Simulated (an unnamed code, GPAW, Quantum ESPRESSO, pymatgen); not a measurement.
**GeS: a ladder of relaxations against experiment**

The experiment: a structure determination of GeS (Zeitschrift fuer Kristallographie, Kristallgeometrie, Kristallphysik, Kristallchemie (145,1977-148,1979) 148 295 1978; from the Crystallography Open Database) gives coordinates of symmetry Pnma and, in the standard setting, a = 10.4810 Å, b = 3.6460 Å, c = 4.2990 Å; the temperature isn't stated. Of 2 other database entries left by a screen for date, conditions and known doubts (one for each paper, copies merged, outliers from papers on other subjects dropped), 1 agrees within 0.3 % on the edges; their volumes differ by -0.3 to -0.3 %. An edge of 10.494 Å at 300 K is reported in arxiv:2405.14817. The paper may order the axes otherwise. The calculations give a static lattice, without the thermal and zero-point expansion that the measured cell holds, so a cell somewhat smaller than measured can be the better one. How near does each level of theory come, and at what cost?

Program: the unnamed code. Level of theory: plane-wave DFT, scalar-relativistic, without spin-orbit coupling; levels PBE, LDA, PBEsol, RPBE, PBE-D3(BJ) and PBE-D4, program as each step says. Results are calculated unless marked as measured.

### 1. The starting structure

Symmetry: Pnma, No. 62, orthorhombic system. The conventional cell has a = 10.481 Å, b = 3.646 Å, c = 4.299 Å, α = 90.00°, β = 90.00°, γ = 90.00°. Ge has 3 S at 2.44 to 2.45 Å nearest. S has 3 Ge at 2.44 to 2.45 Å nearest. Farther neighbours and most contacts between anions are not listed.

### 2. PBE, the base run

PBE is the base level; it sets the cell against which the other runs are read. The cutoff is 420 eV.

Contents of input.yaml:

```yaml
crystal:
  lattice:
    - [10.481, 0.0, 0.0]
    - [0.0, 3.646, 0.0]
    - [0.0, 0.0, 4.299]
  atoms:
    - { symbol: Ge, position: [0.1221, 0.25, 0.1277] }
    - { symbol: Ge, position: [0.3779, 0.75, 0.6277] }
    - { symbol: Ge, position: [0.6221, 0.25, 0.3723] }
    - { symbol: Ge, position: [0.8779, 0.75, 0.8723] }
    - { symbol: S, position: [0.8495, 0.25, 0.5023] }
    - { symbol: S, position: [0.6505, 0.75, 0.0023] }
    - { symbol: S, position: [0.3495, 0.25, 0.9977] }
    - { symbol: S, position: [0.1505, 0.75, 0.4977] }
kpoints:
  mp_grid: { grid: [3, 7, 6] }
scf:
  occupations: { method: fermi_dirac, width: 0.05 }
hamiltonian:
  xc: pbe
  pseudopotentials: { kind: paw, paw: { folder: soft_1 } }
relax:
  f_tol: 0.01
  max_steps: 60
  cell: { stress_tol: 0.02 }
output:
  forces: true
  stress: true
  write_density: true
  write_potential: true
  elf: true
  volumetric_format: npy
```

Run with:

```console
> dft run input.yaml --threads 8 --pin off --max-ram 16384MiB --backend cpu --events-out ev --progress --plain --runs-dir out
```

Numbers of over 12 decimals in the logs are rounded to 6 here.

Log:

```text
Engine: dft, aarch64-unknown-linux-gnu
Pseudopotentials: kind: paw
Pseudopotential: Ge, paw, valence charge 14, recommended cutoff 420 eV (normal), soft_1/Ge.paw
Pseudopotential: S, paw, valence charge 6, recommended cutoff 420 eV (normal), soft_1/S.paw
Functional definition: PBE
  parameter kappa = 0.804
  parameter beta = 0.066725
  exchange = pbe_x(kappa = kappa, mu = beta*pi^2/3)
  correlation = pbe_c(beta = beta)
Crystal: 8 atoms, lattice volume = 164.281 Å³
Basis set: ecut = 420 eV, 3225 PW (Γ), exchange–correlation on 144×50×60 points (8 copies of the dense FFT grid, shifted against one another)
Bands: 48, of which v1, the nominal top of the filled ones, is band 40 counted from 1 (39 counted from 0)
Symmetry: 8 space group operations
Space group: Pnma (ITA 62), of the structure as read, at distance tolerance 5.5e-5 Å
k-points: 32 of 126
Non-local potential: Ge, projectors of the file, l = 0: 2, l = 1: 2, l = 2: 3, l = 3: 1
Non-local potential: S, projectors of the file, l = 0: 2, l = 1: 2, l = 2: 1
PAW form: soft (Blöchl's): semilocal exchange-correlation on the pseudo side does not see the compensation charge
PAW one-centre angular grid: Ge, 590 points (default); XC on 64 Gauss nodes
PAW one-centre angular grid: S, 110 points (default); XC on 64 Gauss nodes
Initial density: superposition of atomic densities (chi_scale 0.1, normalization cell, long waves kept (reshape's long-wave potential 0.02 eV rms))
Initial wavefunctions: pseudopotential atomic-orbital guess
Functional: x = pbe(κ = 0.804, μ = 0.219515), c = pbe(β = 0.066725)
SCF iter   1: F=—  HF=-20790.547912 eV  |F-HF|=—  |Δ(HF+E_count)|=         —  Δρ=2.99e-2  dr2=1.22e0  ethr=3.10e-3  ⟨swp⟩=6.8  Hψ=6257  notcnv=0
preconditioner: auto → Resta (q_TF=auto, 2.420 Å⁻¹)  ε∞=3.0  [insulator: Δε(μ)=1.199 eV  Ē_g=18.527 eV  σ=0.050 eV  W_gap=1.00  n_scr=44 (ndim 8)  ℏωp=25.9 eV  f_vac=0.000  D(μ)=0.00/eV (n_scr^D=0)  ε∞_Penn≈3.0]
SCF iter   2: F=—  HF=-20790.323479 eV  |F-HF|=—  |Δ(HF+E_count)|=   2.24e-1  Δρ=1.56e-2  dr2=3.13e-1  ethr=1.52e-3  ⟨swp⟩=2.0  Hψ=1978  notcnv=0  defer=70
SCF iter   3: F=—  HF=-20790.290810 eV  |F-HF|=—  |Δ(HF+E_count)|=   3.27e-2  Δρ=2.70e-3  dr2=1.04e-2  ethr=3.92e-4  ⟨swp⟩=3.2  Hψ=2944  notcnv=0  defer=70
SCF iter   4: F=—  HF=-20790.288091 eV  |F-HF|=—  |Δ(HF+E_count)|=   2.72e-3  Δρ=1.07e-3  dr2=1.65e-3  ethr=1.30e-5  ⟨swp⟩=2.0  Hψ=2746  notcnv=0  defer=70
SCF iter   5: F=—  HF=-20790.288637 eV  |F-HF|=—  |Δ(HF+E_count)|=   5.45e-4  Δρ=3.29e-4  dr2=1.68e-4  ethr=2.06e-6  ⟨swp⟩=2.0  Hψ=2746  notcnv=0  defer=70
SCF iter   6: F=—  HF=-20790.288755 eV  |F-HF|=—  |Δ(HF+E_count)|=   1.18e-4  Δρ=1.20e-4  dr2=2.07e-5  ethr=2.09e-7  ⟨swp⟩=3.0  Hψ=2746  notcnv=0  defer=70
SCF iter   7: F=—  HF=-20790.288950 eV  |F-HF|=—  |Δ(HF+E_count)|=   1.95e-4  Δρ=2.81e-5  dr2=1.50e-6  ethr=2.59e-8  ⟨swp⟩=2.0  Hψ=2176  notcnv=0  defer=70
SCF iter   8: F=-20790.288951 eV  HF=-20790.288951 eV  |F-HF|=6.43e-8  |Δ(HF+E_count)|=   1.27e-6  Δρ=6.58e-6  dr2=5.68e-8  ethr=1.25e-10  ⟨swp⟩=8.1  Hψ=10470  notcnv=0
SCF 1 converged in 8 iterations: F = -20790.288951 eV  dr2 = 5.68e-8
  greatest PAW one-centre occupation: 0.998 electrons in one spin orbital (limit 2), on the Ge atom at site 3 (counted from 0), in its partial waves of l = 2
relax step   1: F+E_penalty+E_count = -20790.28895132 eV  Δ(F+E_penalty+E_count) = +0.000e0 eV  max|allowed force component| = 1.177e-1 eV/Å  Δτ_max = 0.0000 Å  P = +2.450 GPa  Ω = 164.281 Å³  (8 SCF iters, dr2 threshold 1.00e-7 eV, accepted)
[... from here on, the SCF cycles and remarks between the steps are left out ...]
relax step   2: F+E_penalty+E_count = -20790.33725530 eV  Δ(F+E_penalty+E_count) = -4.830e-2 eV  max|allowed force component| = 1.083e-1 eV/Å  Δτ_max = 0.0760 Å  P = -0.188 GPa  Ω = 179.472 Å³  energy of the carried Pulay correction = -2.410e-3 eV  (6 SCF iters, dr2 threshold 8.00e-7 eV, accepted)
relax step   3: F+E_penalty+E_count = -20790.34754369 eV  Δ(F+E_penalty+E_count) = -1.029e-2 eV  max|allowed force component| = 2.670e-2 eV/Å  Δτ_max = 0.0628 Å  P = -0.122 GPa  Ω = 176.873 Å³  energy of the carried Pulay correction = -2.013e-3 eV  (6 SCF iters, dr2 threshold 8.00e-7 eV, accepted)
relax step   4: F+E_penalty+E_count = -20790.35011657 eV  Δ(F+E_penalty+E_count) = -2.573e-3 eV  max|allowed force component| = 9.337e-3 eV/Å  Δτ_max = 0.0353 Å  P = +0.041 GPa  Ω = 176.174 Å³  energy of the carried Pulay correction = -1.905e-3 eV  (6 SCF iters, dr2 threshold 1.36e-7 eV, accepted)
relax step   5: F+E_penalty+E_count = -20790.35020853 eV  Δ(F+E_penalty+E_count) = -9.196e-5 eV  max|allowed force component| = 3.688e-3 eV/Å  Δτ_max = 0.0062 Å  P = -0.003 GPa  Ω = 176.207 Å³  energy of the carried Pulay correction = -1.910e-3 eV  (6 SCF iters, dr2 threshold 9.55e-9 eV, accepted)
relax step   6: F+E_penalty+E_count = -20790.35253905 eV  Δ(F+E_penalty+E_count) = -2.331e-3 eV  max|allowed force component| = 3.288e-3 eV/Å  Δτ_max = 0.0000 Å  P = +0.005 GPa  Ω = 176.207 Å³  stress off target by 2.38e-2 GPa  SCF on the basis re-selected at this cell (its energy is not comparable with the rows above)  (6 SCF iters)
relax step   7: F+E_penalty+E_count = -20790.35254250 eV  Δ(F+E_penalty+E_count) = -3.453e-6 eV  max|allowed force component| = 1.041e-3 eV/Å  Δτ_max = 0.0015 Å  P = +0.001 GPa  Ω = 176.254 Å³  energy of the carried Pulay correction = -6.806e-6 eV  (5 SCF iters, dr2 threshold 1.42e-9 eV, accepted)
relax step   8: F+E_penalty+E_count = -20790.35255201 eV  Δ(F+E_penalty+E_count) = -9.510e-6 eV  max|allowed force component| = 1.044e-3 eV/Å  Δτ_max = 0.0000 Å  P = +0.001 GPa  Ω = 176.254 Å³  stress off target by 9.17e-3 GPa  SCF on the basis re-selected at this cell (its energy is not comparable with the rows above)  (5 SCF iters)
basis re-selected at this cell: Δ(F+E_penalty+E_count) = -9.510e-6 eV, ΔP = -0.000 GPa vs the last step (what re-selecting the basis moved, of the pressure what is left beyond the Pulay correction that the steps carried, after the strain that the cell walked since its last selection, with what the two solves' SCF thresholds leave and, on support functions, any second-order correction that the steps lacked; it is no m [...]
SCF converged after 5 iterations
Free energy (F): -20790.352552 eV
Harris-Foulkes:  -20790.352552 eV  (|F-HF|=7.28e-12)
Internal energy: -20790.352552 eV  (E = F + TS)
E sigma→0 (E₀):  -20790.352552 eV
Entropy (-TS):   -0.000000 eV (-0.000 meV/atom)
Fermi energy:    7.264705 eV
--- Per-component energies (eV) ---
  E_band       = -665.536009
  E_kinetic    = 782.837760
  E_local      = -9700.985880  (includes V_loc(G=0)·N_el)
  E_nonlocal   = 989.227817
  E_hartree    = 4506.015274
  E_xc         = -641.514625
  E_vxc        = -588.724078  (∫ρ·V_xc dr)
  E_paw        = -10462.411798  (= ΣΔE_a)
  E_vpaw       = -1159.922153  (= ΣTr[D̂ρ^β])
  E_aug_tail   = 0.000061  (compensation charges beyond the density's cutoff)
  E_ewald      = -6263.521160
  E_smearing   = -0.000000  (= −TS)
  E_closure    = -0.000000  (closes the sum)
  Σ components = -20790.352552   (vs F -20790.352552, Δ=0.00e0)
--- Forces (eV/Å), atoms counted from 1 ---
  atom   1  Ge    -0.00071460    -0.00000000     0.00104436
  atom   2  Ge     0.00071460    -0.00000000     0.00104436
  atom   3  Ge    -0.00071460     0.00000000    -0.00104436
  atom   4  Ge     0.00071460     0.00000000    -0.00104436
  atom   5  S      0.00072879    -0.00000000     0.00086930
  atom   6  S     -0.00072879    -0.00000000     0.00086930
  atom   7  S      0.00072879     0.00000000    -0.00086930
  atom   8  S     -0.00072879     0.00000000    -0.00086930
  max |Σ_I F_I| component: 4.34e-19 eV/Å
--- Stress (GPa, compression-positive) ---
        0.009169      -0.000000       0.000000
       -0.000000      -0.007550      -0.000000
        0.000000      -0.000000       0.000021
  P = ⅓ Tr σ = 0.0005 GPa (0.005 kbar)
--- Band table (eV; the first three rows and the last of 32) ---
  k-point 0: bands = [... 36 lower, 5.0786, 5.8130, 5.8889, 6.6684, 7.9067, 9.2198, 9.4021, 9.6100, ... 4 higher]
  k-point 1: bands = [... 36 lower, 5.1600, 5.4197, 6.1791, 6.5296, 8.0703, 8.9905, 9.4169, 9.4927, ... 4 higher]
  k-point 2: bands = [... 36 lower, 5.0436, 6.1170, 6.1951, 6.5247, 8.2635, 8.6800, 8.7795, 9.1650, ... 4 higher]
  k-point 31: bands = [... 36 lower, 5.0316, 5.0316, 5.4730, 5.4730, 9.4517, 9.4517, 9.9099, 9.9099, ... 4 higher]
--- Relaxed structure (6 steps of the walk, 6 accepted, 2 SCFs on fresh bases) ---
  F+E_penalty+E_count = -20790.35255201 eV   max|allowed force component| = 1.044e-3 eV/Å   (the final SCF, on the basis selected at the relaxed cell)
  cell:  # Å, volume = 176.2537 Å³
    - [10.790043, 0, 0]
    - [0, 3.668855, 8.485958843132796e-18]
    - [0, 1.0005797330397118e-17, 4.452300]
  atoms:
    - { symbol: Ge, position: [0.126096, 0.250000, 0.134319] }
    - { symbol: Ge, position: [0.373904, 0.750000, 0.634319] }
    - { symbol: Ge, position: [0.626096, 0.250000, 0.365681] }
    - { symbol: Ge, position: [0.873904, 0.750000, 0.865681] }
    - { symbol: S, position: [0.847043, 0.250000, 0.503220] }
    - { symbol: S, position: [0.652957, 0.750000, 0.00321992] }
    - { symbol: S, position: [0.347043, 0.250000, 0.996780] }
    - { symbol: S, position: [0.152957, 0.750000, 0.496780] }
```

Run time: 17 s. Hardware: 8 threads of Arm Neoverse V2, shared host; peak memory 0.78 GiB.

Relaxation path:

```
step  energy less that of the first step (eV)  largest force component (eV/Å)  pressure (GPa)  volume (Å³)
   1                                   0.0000                          0.1177            2.45       164.28
   2                                  -0.0483                          0.1084           -0.19       179.47
   3                                  -0.0586                          0.0267           -0.12       176.87
   4                                  -0.0612                          0.0093            0.04       176.17
   5                                  -0.0613                          0.0037            0.00       176.21
  6*                                  -0.0636                          0.0033            0.01       176.21
   7                                  -0.0636                          0.0010            0.00       176.25
  8*                                  -0.0636                          0.0010            0.00       176.25
```

Relaxation steps marked * repeat the geometry before them on a plane-wave basis chosen anew for their cell, so energy and pressure can jump there.

The run keeps the 8 symmetry operations that it works with, so distortions that break them were not tested.

```
conventional cell, symmetrised  before   after  change
                         a (Å)  10.481  10.790  +2.9 %
                         b (Å)   3.646   3.669  +0.6 %
                         c (Å)   4.299   4.452  +3.6 %
              volume (Å³/atom)   20.54   22.03  +7.3 %
```

The atoms that moved most (Å, as changes of fractional coordinates times the final cell):

```
atom      dx     dy      dz  length
 Ge3   0.043  0.000  -0.029   0.052
 Ge2  -0.043  0.000   0.029   0.052
 Ge1   0.043  0.000   0.029   0.052
 Ge4  -0.043  0.000  -0.029   0.052
  S7  -0.027  0.000  -0.004   0.027
  S8   0.027  0.000  -0.004   0.027
  S6   0.027  0.000   0.004   0.027
  S5  -0.027  0.000   0.004   0.027
```

Final coordinates:

```
Ge S
1.0
    10.79004    0.00000    0.00000
     0.00000    3.66886    0.00000
     0.00000    0.00000    4.45230
Ge S
4 4
Direct
  0.12610 0.25000 0.13432
  0.37390 0.75000 0.63432
  0.62610 0.25000 0.36568
  0.87390 0.75000 0.86568
  0.84704 0.25000 0.50322
  0.65296 0.75000 0.00322
  0.34704 0.25000 0.99678
  0.15296 0.75000 0.49678
```

Conventional cell: a = 10.7900 Å (+2.95 %), b = 3.6689 Å (+0.63 %), c = 4.4523 Å (+3.57 %); volume 22.032 Å³ an atom.

PBE: volume error +7.3 %.

ELF in the ac plane at fractional y = 0.250, with atoms of Ge and S within 0.2 Å of it. It is the smooth field of the valence electrons, not physical close to the nuclei.

Values, 7 rows by 16 columns, each cell a mean:
```
0.48 0.71 0.53 0.41 0.75 0.43 0.67 0.54 0.04 0.03 0.05 0.04 0.06 0.12 0.09 0.06
0.07 0.20 0.14 0.11 0.47 0.69 0.55 0.18 0.05 0.12 0.08 0.08 0.38 0.61 0.46 0.13
0.04 0.03 0.04 0.03 0.09 0.19 0.13 0.06 0.39 0.66 0.48 0.35 0.73 0.56 0.70 0.48
0.07 0.10 0.14 0.08 0.03 0.04 0.04 0.12 0.69 0.56 0.39 0.50 0.80 0.19 0.66 0.67
0.20 0.34 0.30 0.19 0.17 0.34 0.27 0.13 0.58 0.41 0.32 0.37 0.71 0.81 0.87 0.44
0.53 0.40 0.30 0.34 0.64 0.83 0.84 0.37 0.25 0.37 0.30 0.22 0.24 0.47 0.39 0.14
0.69 0.51 0.35 0.48 0.81 0.31 0.72 0.66 0.08 0.14 0.17 0.10 0.03 0.04 0.04 0.13
```
Columns run along a (10.8 Å), rows up along c (4.5 Å). Atoms in or near the plane, at fractional coordinates: Ge at (0.13, 0.13), Ge at (0.63, 0.37), S at (0.85, 0.50), S at (0.35, 0.00).

Electrostatic potential energy in the ac plane at fractional y = 0.250, with atoms of Ge and S within 0.2 Å of it. With pseudopotentials it is smooth inside the atoms' cores, unlike the true potential.

Ten even steps from '_' (-34 eV) to '@' (11 eV), each cell a mean:
```
@@@@##**++##%%%%++______--%%@@@@@@@@@@@@@@@@@@@@@@@@@@@@@@@@
@@@@@@@@%%@@@@@@%%==..--**@@@@@@@@@@@@@@@@@@@@@@@@@@@@@@@@@@
@@@@@@@@@@@@@@@@@@%%##%%%%@@@@@@@@@@@@@@@@@@@@@@@@%%@@@@@@@@
@@@@@@@@@@@@@@@@@@@@@@@@@@@@@@@@@@@@@@@@@@@@@@%%**++++%%@@@@
@@@@@@@@@@@@@@@@@@@@@@@@@@@@@@@@@@%%####%%@@@@**..____==%%@@
@@@@@@@@@@@@@@@@@@@@@@@@@@@@@@@@%%**====++##%%==__..__::##@@
@@@@@@@@@@@@@@@@@@@@@@@@@@@@@@@@**========**%%++______--%%@@
@@@@##****##%%@@@@@@@@@@@@@@@@@@**========++%%##==::--##@@@@
@@##++==--==##@@@@@@@@@@@@@@@@@@##======--**%%@@%%%%%%@@@@@@
@@**======--++%%%%##++**%%@@@@@@%%**====**%%@@@@@@@@@@@@@@@@
@@**========++%%**::__..++%%@@@@@@%%%%%%%%@@@@@@@@@@@@@@@@@@
@@##========##%%==__..__::%%@@@@@@@@@@@@@@@@@@@@@@@@@@@@@@@@
```
Columns run along a (10.8 Å; values clipped at the 3rd and 97th percentile), rows up along c (4.5 Å). Atoms in or near the plane, at fractional coordinates: Ge at (0.13, 0.13), Ge at (0.63, 0.37), S at (0.85, 0.50), S at (0.35, 0.00).

### 3. LDA

LDA binds too strongly as a rule, so it should give a small cell.

input.yaml: that of step 2 with these lines changed.

```diff
@@ -19,4 +19,4 @@
 hamiltonian:
-  xc: pbe
-  pseudopotentials: { kind: paw, paw: { folder: soft_1 } }
+  xc: lda
+  pseudopotentials: { kind: paw, paw: { folder: soft_1 }, xc_functional: pbe }
 relax:
@@ -28,5 +28 @@
   stress: true
-  write_density: true
-  write_potential: true
-  elf: true
-  volumetric_format: npy
```

Log:

```text
[...]
Crystal: 8 atoms, lattice volume = 164.281 Å³
Basis set: ecut = 420 eV, 3225 PW (Γ)
Bands: 48, of which v1, the nominal top of the filled ones, is band 40 counted from 1 (39 counted from 0)
Symmetry: 8 space group operations
[...]
k-points: 32 of 126
[...]
atoms:
    - { symbol: Ge, position: [0.118732, 0.250000, 0.119061] }
    - { symbol: Ge, position: [0.381268, 0.750000, 0.619061] }
    - { symbol: Ge, position: [0.618732, 0.250000, 0.380939] }
    - { symbol: Ge, position: [0.881268, 0.750000, 0.880939] }
    - { symbol: S, position: [0.852946, 0.250000, 0.493222] }
    - { symbol: S, position: [0.647054, 0.750000, -0.00677827] }
    - { symbol: S, position: [0.352946, 0.250000, 1.006778] }
    - { symbol: S, position: [0.147054, 0.750000, 0.506778] }
[key lines of the parts left out:]
SCF converged after 6 iterations
Free energy (F): -20343.440373 eV
Fermi energy:    8.817633 eV
P = ⅓ Tr σ = -0.0003 GPa (-0.003 kbar)
```

Run time: 19 s. Hardware: 8 threads; peak memory 0.73 GiB.

The PAW files were generated with PBE; the program regenerates their frozen core and local potential for this functional.

Conventional cell: a = 10.1950 Å (-2.73 %), b = 3.6420 Å (-0.11 %), c = 4.0903 Å (-4.85 %); volume 18.984 Å³ an atom.

LDA: volume error -7.6 %, against +7.3 % for PBE; the edges move by 8.13 % at most.

### 4. PBEsol

PBEsol weakens the gradient correction of PBE to suit densely packed solids, so it should fall between LDA and PBE.

input.yaml: that of step 3 with these lines changed.

```diff
@@ -19,3 +19,3 @@
 hamiltonian:
-  xc: lda
+  xc: pbesol
   pseudopotentials: { kind: paw, paw: { folder: soft_1 }, xc_functional: pbe }
```

Log:

```text
[...]
Crystal: 8 atoms, lattice volume = 164.281 Å³
Basis set: ecut = 420 eV, 3225 PW (Γ), exchange–correlation on 144×50×60 points (8 copies of the dense FFT grid, shifted against one another)
Bands: 48, of which v1, the nominal top of the filled ones, is band 40 counted from 1 (39 counted from 0)
Symmetry: 8 space group operations
[...]
k-points: 32 of 126
[...]
atoms:
    - { symbol: Ge, position: [0.119575, 0.250000, 0.119572] }
    - { symbol: Ge, position: [0.380425, 0.750000, 0.619572] }
    - { symbol: Ge, position: [0.619575, 0.250000, 0.380428] }
    - { symbol: Ge, position: [0.880425, 0.750000, 0.880428] }
    - { symbol: S, position: [0.852249, 0.250000, 0.495565] }
    - { symbol: S, position: [0.647751, 0.750000, -0.00443536] }
    - { symbol: S, position: [0.352249, 0.250000, 1.004435] }
    - { symbol: S, position: [0.147751, 0.750000, 0.504435] }
[key lines of the parts left out:]
SCF converged after 6 iterations
Free energy (F): -20556.041198 eV
Fermi energy:    8.565252 eV
P = ⅓ Tr σ = -0.0063 GPa (-0.063 kbar)
```

Elapsed: 16 s, on 8 threads; peak memory 0.75 GiB; 2 min of CPU time.

Conventional cell: a = 10.3062 Å (-1.67 %), b = 3.6641 Å (+0.50 %), c = 4.1515 Å (-3.43 %); volume 19.596 Å³ an atom.

PBEsol: volume error -4.6 %, against +7.3 % for PBE; the edges move by 6.76 % at most.

(Part 1 of 2 ends here.)

[Logs are printed without paths, hosts, clocks, repeated set-up lines and the standing remarks that a program may print on its own settings, such as how far it seeks lower states.]

[Hosts, paths, dates, database ids (printed as entryN), source tags and the programs' standing remarks are cut or masked in the printed files.]

[Quantum ESPRESSO's closing line is left out.]

[This study's Quantum ESPRESSO runs used version 7.5.]
